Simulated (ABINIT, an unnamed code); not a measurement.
**Sr2TaGaO6 (I4/m): changed settings of a GW run in ABINIT**

A base run on Sr2TaGaO6 (I4/m), then changed inputs.

Method: LDA and many-body steps on it, plane waves, in ABINIT 10.8.3.

Most raw output is cut from this account.

## Step 1: Set-up

Symmetry: I4/m, No. 87, tetragonal system. The conventional cell has a = 5.575 Å, b = 5.575 Å, c = 7.895 Å, α = 90.00°, β = 90.00°, γ = 90.00°. Sr has 12 O at 2.70 to 2.89 Å nearest. Nearest to Ta lie 6 O at 1.97 to 1.98 Å. Nearest to Ga lie 6 O at 1.97 to 1.98 Å. O has 1 Ga at 1.97 Å and 1 Ta at 1.97 Å and 4 Sr at 2.79 Å nearest. Nearest to O lie 1 Ga at 1.98 Å and 1 Ta at 1.98 Å and 4 Sr at 2.70 to 2.89 Å. Farther neighbours and most contacts between anions are not listed.

Structure file:

```cif
data_structure
_symmetry_space_group_name_H-M 'I4/m'
_symmetry_Int_Tables_number 87
_cell_length_a 5.5754
_cell_length_b 5.5754
_cell_length_c 7.8949
_cell_angle_alpha 90.000
_cell_angle_beta 90.000
_cell_angle_gamma 90.000
_cell_volume 245.41
loop_
_atom_site_label
_atom_site_type_symbol
_atom_site_symmetry_multiplicity
_atom_site_Wyckoff_symbol
_atom_site_fract_x
_atom_site_fract_y
_atom_site_fract_z
_atom_site_occupancy
Sr1 Sr 4 d 0.00000 0.50000 0.25000 1
Ta1 Ta 2 b 0.50000 0.50000 0.00000 1
Ga1 Ga 2 a 0.00000 0.00000 0.00000 1
O1 O 4 e 0.00000 0.00000 0.24990 1
O2 O 8 h 0.26710 0.23270 0.00000 1
```

The cell and positions come from the Crystallography Open Database and are kept as given unless a step says otherwise. Spin-orbit coupling is left out unless a step names it.

## Step 2: Screening, 2×2×2 mesh, 133 bands, screening to 114.3 eV

This step: ABINIT 10.8.3; RPA screening on LDA, plane waves, norm-conserving pseudopotentials.

The RPA dielectric matrix is built and inverted for each q.

Contents of run.abi:

```
acell 3*1.0 Angstrom
rprim 
  -2.787695000000 2.787695000000 3.947450000000
  2.787695000000 -2.787695000000 3.947450000000
  2.787695000000 2.787695000000 -3.947450000000
ntypat 4
znucl 38 73 31 8
natom 10
typat 1 1 2 3 4 4 4 4 4 4
xred 
  0.750000000000 0.250000000000 0.500000000000
  0.250000000000 0.750000000000 0.500000000000
  0.500000000000 0.500000000000 0.000000000000
  0.000000000000 0.000000000000 0.000000000000
  0.249900000000 0.249900000000 0.000000000000
  0.750100000000 0.750100000000 0.000000000000
  0.232700000000 0.267100000000 0.499800000000
  0.267100000000 0.767300000000 0.034400000000
  0.767300000000 0.732900000000 0.500200000000
  0.732900000000 0.232700000000 0.965600000000
pp_dirpath "pseudos"
pseudos "Sr.upf, Ta.upf, Ga.upf, O.upf"
ecut 62
ngkpt 2 2 2
nshiftk 1
shiftk 0 0 0
kptopt 1
chksymbreak 0
istwfk *1
occopt 1
irdwfk 1
optdriver 3
nband 133
ecuteps 4.2
inclvkb 2
awtr 1
symchi 1
indata_prefix "in"
outdata_prefix "out"
tmpdata_prefix "tmp"
```

Started as:

```bash
> OMP_NUM_THREADS=1 mpirun -n 16 abinit run.abi > log
```

Elapsed: 80 s, on 16 MPI ranks of Arm Neoverse V2, shared host; peak memory 29 GiB; 21 min of CPU time.

Numbers from this step:

```
ε∞ with local fields, on this mesh, along the program's q direction : 4.988
the same without local fields                                       : 5.510
plasma frequency                                                    : 34.19 eV
plane waves in the screening matrix                                 : 331
```

Local fields lower ε∞ by 9 %. On a Γ-centred mesh this coarse the value itself is usually too large, while a short band sum pulls it down.

## Step 3: Base

The self-energy is evaluated for the states that the input lists, and the levels follow from it, in one-shot runs by the linearised quasiparticle equation.

This step: G0W0 on LDA, plane waves, norm-conserving pseudopotentials.

run.abi: that of step 2 with these lines changed.

```diff
@@ -31,8 +31,15 @@
 irdwfk 1
-optdriver 3
+optdriver 4
 nband 133
+gwcalctyp 0
+ecutsigx 62
+symsigma 1
+nkptgw 1
+kptgw 
+  0.0000000000 0.0000000000 0.0000000000
+bdgw 
+  51 54
 ecuteps 4.2
-inclvkb 2
-awtr 1
-symchi 1
+irdscr 1
+ppmodel 1
 indata_prefix "in"
```

Run time: 10 s. Hardware: 16 MPI ranks; peak memory 11 GiB; 2.7 min of CPU time.

Numbers from this step:

* G0W0 gap on the points computed: 5.546 eV
* starting gap on the mesh: 3.980 eV
* k of the valence top: 0, 0, 0
* k of the conduction bottom: 0, 0, 0
* Z at the valence top: 0.794
* Z at the conduction bottom: 0.839
* least direct G0W0 gap on the computed points: 5.546 eV

The gap on the mesh goes from 3.98 eV to 5.55 eV, a correction of +1.57 eV.

## Step 4: A keyword of another program

run.abi: that of step 3 with these lines changed.

```diff
@@ -44,2 +44,3 @@
 ppmodel 1
+ecut_chi 100
 indata_prefix "in"
```

It took 0.83 s on 16 MPI ranks; peak memory 0.05 GiB.

The run stopped with an error after 0.83 s.

The program's words: Found token: `ECUT_CHI` in the input file. This name is not one of the registered input variable names (see Action: check your input file. Perhaps you mistyped the input variable, or specified "img", although this was not permitted for this input variable.

The fault put into this input: a keyword of another program.

## Step 5: Side by side

Times are wall times on 16 MPI ranks of Arm Neoverse V2, shared host, good to a factor of about two. A run's time includes the screening step that it read.

```csv
run,mesh,bands,screening cutoff (eV),DFT gap (eV),gap on the mesh (eV),direct (eV),ε∞ used,time
base,2×2×2,133,114.3,3.980,5.546,5.546,4.99,90 s
```

## Step 6: Outcome

- base: 5.546 eV
- known limits: not at the basis limit; no spin-orbit coupling; coarse k mesh

What this shows: Bands and cutoff are finite, so the gap is not at the basis limit. The miss can reach some tenths of an eV and take either sign; the mesh is an error of its own. In the G0W0 run levels were corrected at 1 k point alone, so a gap called «on the mesh» is the least over those, and an edge elsewhere would be missed. The 2×2×2 mesh is coarse for this cell, which bears on the long-range parts of exchange and screening. The many-body steps are scalar-relativistic: spin-orbit coupling is not in them.

[Paths, hosts, dates, memory and timing lines, banners, echoed tables and standing remarks are left out of the program output.]

[Logs are printed without paths, hosts, clocks, repeated set-up lines and the standing remarks that a program may print on its own settings, such as how far it seeks lower states.]

[Runs of the session that timed out or met a known fault of the program may be left out.]

[Hosts, paths, dates, database ids (printed as entryN), source tags and the programs' standing remarks are cut or masked in the printed files.]

[G0W0 gaps are taken among the corrected bands and points alone; a level outside them can change the order at an edge.]

[Where the unnamed code stands beside ABINIT at settings called matched, ABINIT's density can come from a denser mesh and the files from another edition; pairs whose starting gaps differed by over 0.03 eV were left out, so agreement reads better than it is.]
